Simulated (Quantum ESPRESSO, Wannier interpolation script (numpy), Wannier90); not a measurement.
# MnSe: Hall response under strain, part 2 of 2

Aim: follow the Hall conductivities of MnSe as the cell is strained.

Quantum ESPRESSO and Wannier90; PBE with U = 4 eV on Mn, plane waves, spinors with spin–orbit coupling; Wannier interpolation.

So far. Step 2 (SCF on spinors, Quantum ESPRESSO): The run ends ferromagnetic, in the typed pattern. Step 7 (The state with spin–orbit coupling, Quantum ESPRESSO): The run ends ferromagnetic, in the typed pattern.

The database entry behind the starting cell differs from later determinations by our own check (about 0.4 % short), so it need not match the best structure at ambient conditions.

**8. Wannier90**

Level of this step: PBE+U plane-wave DFT on spinors with spin-orbit coupling, PseudoDojo norm-conserving fully relativistic potentials; Wannier functions (Wannier90).

Wannier90 is run for this member, with no localisation steps.

The input, w.win:

```
num_wann = 20
num_bands = 32
exclude_bands = 1-18
dis_win_max = 22.46
dis_froz_max = 13.62
dis_num_iter = 100
dis_conv_tol = 1e-7
dis_mix_ratio = 0.8
num_iter = 0
conv_tol = 1e-6
conv_window = 4
num_print_cycles = 50
guiding_centres = true
spinors = true
spn_formatted = true
write_u_matrices = true
begin projections
f=0.000000,0.000000,0.000000:s;d
f=0.500000,0.500000,0.500000:s;p
end projections
begin unit_cell_cart
ang
 0.00000000 2.69320132 2.77440000
 2.69320132 0.00000000 2.77440000
 2.69320132 2.69320132 0.00000000
end unit_cell_cart
begin atoms_frac
Mn 0.00000000 0.00000000 0.00000000
Se 0.50000000 0.50000000 0.50000000
end atoms_frac
mp_grid = 5 5 5
begin kpoints
 0.0000000000 0.0000000000 0.0000000000
 0.0000000000 0.0000000000 0.2000000000
 0.0000000000 0.0000000000 0.4000000000
 ... (the rest of the uniform mesh)
end kpoints
```

The run is started by

```sh
> OMP_NUM_THREADS=1 mpirun -n 4 wannier90.x w > wannier90.out
```

The log of the run:

```text
[excerpt: banners, tables of k-points and intermediate centres left out]
                                    SYSTEM
                                    ------
                              Lattice Vectors (Ang)
                    a_1     0.000000   2.693201   2.774400
                    a_2     2.693201   0.000000   2.774400
                    a_3     2.693201   2.693201   0.000000
                   Unit Cell Volume:      40.24730  (Ang^3)
                        Reciprocal-Space Vectors (Ang^-1)
                    b_1    -1.166490   1.166490   1.132350
[...]
 All done: wannier90 exiting
```

This step gave:

| Quantity | Value |
| --- | --- |
| gauge-invariant spread | 23.29 Å² |
| diagonal spread | 1.51e-4 Å² |
| off-diagonal spread | 6.330 Å² |
| total spread | 29.62 Å² |

Interpolated by postw90 (geninterp) along a path through the zone, the model misses the run's bands near the Fermi energy by 59 meV r.m.s. (298 meV at most).

**9. Interpolation on dense meshes**

The same sums are made on Wannier90's model.

The input, berry.in:

```
seed = w
model = wannier90
reduce_mesh = true
fermi_energy = 11.68431
temperature = 100
threads = 4
moments = -0.000 0.000 4.557  -0.000 0.000 0.082
meshes = 30 30 30  65 65 65  100 100 100
outer_window = -2.99 22.46
frozen_window = -2.99 13.62
broadening = 0.05
plane = -0.5 -0.5 -0.0  1 0 0  0 1 0
plane_points = 61
filled_bands = 13
```

The run is started by

```sh
> python berry.py berry.in
```

The log of the run:

```text
Wannier interpolation of Berry-phase quantities

 bands 32, functions 20, k-points 125 (5 5 5), neighbours 10
 states in the outer window: 26 to 31; frozen: 13 to 19
 subspace: Omega_I = 23.2933 A^2 [...]; least singular value of the projections 3.85e-01; [...]; share on the trial orbitals 0.9791
 total spread 29.6236 A^2
   n      centre (A)                     spread (A^2)
   1    0.0000    0.0000    0.0000     2.7766
   2    0.0000    0.0000    0.0000     3.5088
   3    0.0000    0.0000    0.0000     0.5752
   4    0.0000    0.0000    0.0000     0.7042
   5    0.0000    0.0000    0.0000     0.5891
   6    0.0000    0.0000    0.0000     1.0555
[...]
sums are averaged over 16 operations of the point group (8 with time reversal)
 model ready after 1 s

 anomalous Hall conductivity at the Fermi level (S/cm)
   mesh            T = 0: yz          zx          xy    |  T: yz          zx          xy       seconds   points summed
   30   30   30          0.0         0.0         0.1  |         0.0         0.0         0.1       4.9     27000
   65   65   65          0.0         0.0         0.1  |         0.0         0.0         0.1       4.5     24500
  100  100  100          0.0         0.0         0.1  |         0.0         0.0         0.1      14.5     80125
 mesh 30 30 30: spin Hall z:xy x:yz y:zx       0.9      -3.1      -3.3; orbital    -152.1    -163.8    -154.0; Nernst   0.000   0.000   0.000
 mesh 65 65 65: spin Hall z:xy x:yz y:zx       0.9      -3.1      -3.3; orbital    -152.2    -163.8    -154.0; Nernst   0.000   0.000   0.000
 mesh 100 100 100: spin Hall z:xy x:yz y:zx       0.9      -3.1      -3.3; orbital    -152.2    -163.8    -154.0; Nernst   0.000   0.000   0.000
 largest part removed by the averaging on the shifted mesh 30 30 30 (noise of model and mesh): ahc 0, shc 0, ohc 0

 at the Fermi level, T = 100 K: states below 13.003, density of states 0.019 /eV a cell
[...]
plasma energies xx yy zz (eV):    0.613    0.613    0.721
 spin moment of the model (muB):    0.000    0.000    5.002
 orbital moment about the atoms (muB):   0.0000   0.0000   0.0114
 spin Hall conductivity ((hbar/e) S/cm); rows current, columns field
   x         0.0        0.0        0.0
             0.0        0.0       -3.1
             0.0        3.3        0.0
   y         0.0        0.0        3.1
             0.0        0.0        0.0
            -3.3        0.0        0.0
   z         0.0        0.9        0.0
            -0.9        0.0        0.0
             0.0        0.0        0.0
 orbital (atom-centred) Hall conductivity ((hbar/e) S/cm); rows current, columns field
   x         0.0        0.0        0.0
             0.0        0.0     -163.8
             0.0      154.0        0.0
   y         0.0        0.0      163.8
             0.0        0.0        0.0
          -154.0        0.0        0.0
   z         0.0     -152.2        0.0
           152.2        0.0        0.0
             0.0        0.0        0.0
[...]
curvature map on 61 x 61 points: largest |Omega| x y z (A^2)        0.2        0.2        2.6

 hybrid Wannier centres of the lowest 13 bands of the model
   normal  place   least direct gap (eV)   Chern number
   b1      0.0          2.033                  0
   b1      0.5          2.527                  0
   b2      0.0          2.033                  0
   b2      0.5          2.527                  0
   b3      0.0          2.033                  0
   b3      0.5          2.423                  0

 done after 31 s
```

Elapsed: 32 s, on 4 threads; peak memory 0.23 GiB.

The model misses the run's bands near the Fermi energy by more than 50 meV r.m.s. or 400 meV, so its sums are not taken as properties.

Numbers from this step:

| Property | Result |
| --- | --- |
| least singular value of the projections | 0.3855 |
| miss along the path near the Fermi energy, r.m.s. | 0.0589 eV |
| miss along the path near the Fermi energy, largest | 0.2977 eV |

**10. What came out**

```json
{"comparison": "none obtained"}
```

**Reading.** Fewer than two runs gave values that stand (unstrained: the model missed its limits, axial strain +0.020: the model missed its limits, volume strain -0.060: the model missed its limits, axial strain +0.080: the model missed its limits and axial strain +0.040: the model missed its limits), so the series gives no comparison.

[Logs and program files are shortened in this print: banners, set-up blocks, solver, clock and traceback lines can be left out without a mark of their own.]

[Logs are printed without paths, hosts, clocks, repeated set-up lines and the standing remarks that a program may print on its own settings, such as how far it seeks lower states.]

[Hosts, paths, dates, database ids (printed as entryN), source tags and the programs' standing remarks are cut or masked in the printed files.]

[Where a cell is said to come from a database of computed structures, the database is the Materials Project.]

[Lattice constants of own cells that a recipe calls measured were typed without a cited source.]

[This study's Quantum ESPRESSO runs used version 7.5.]
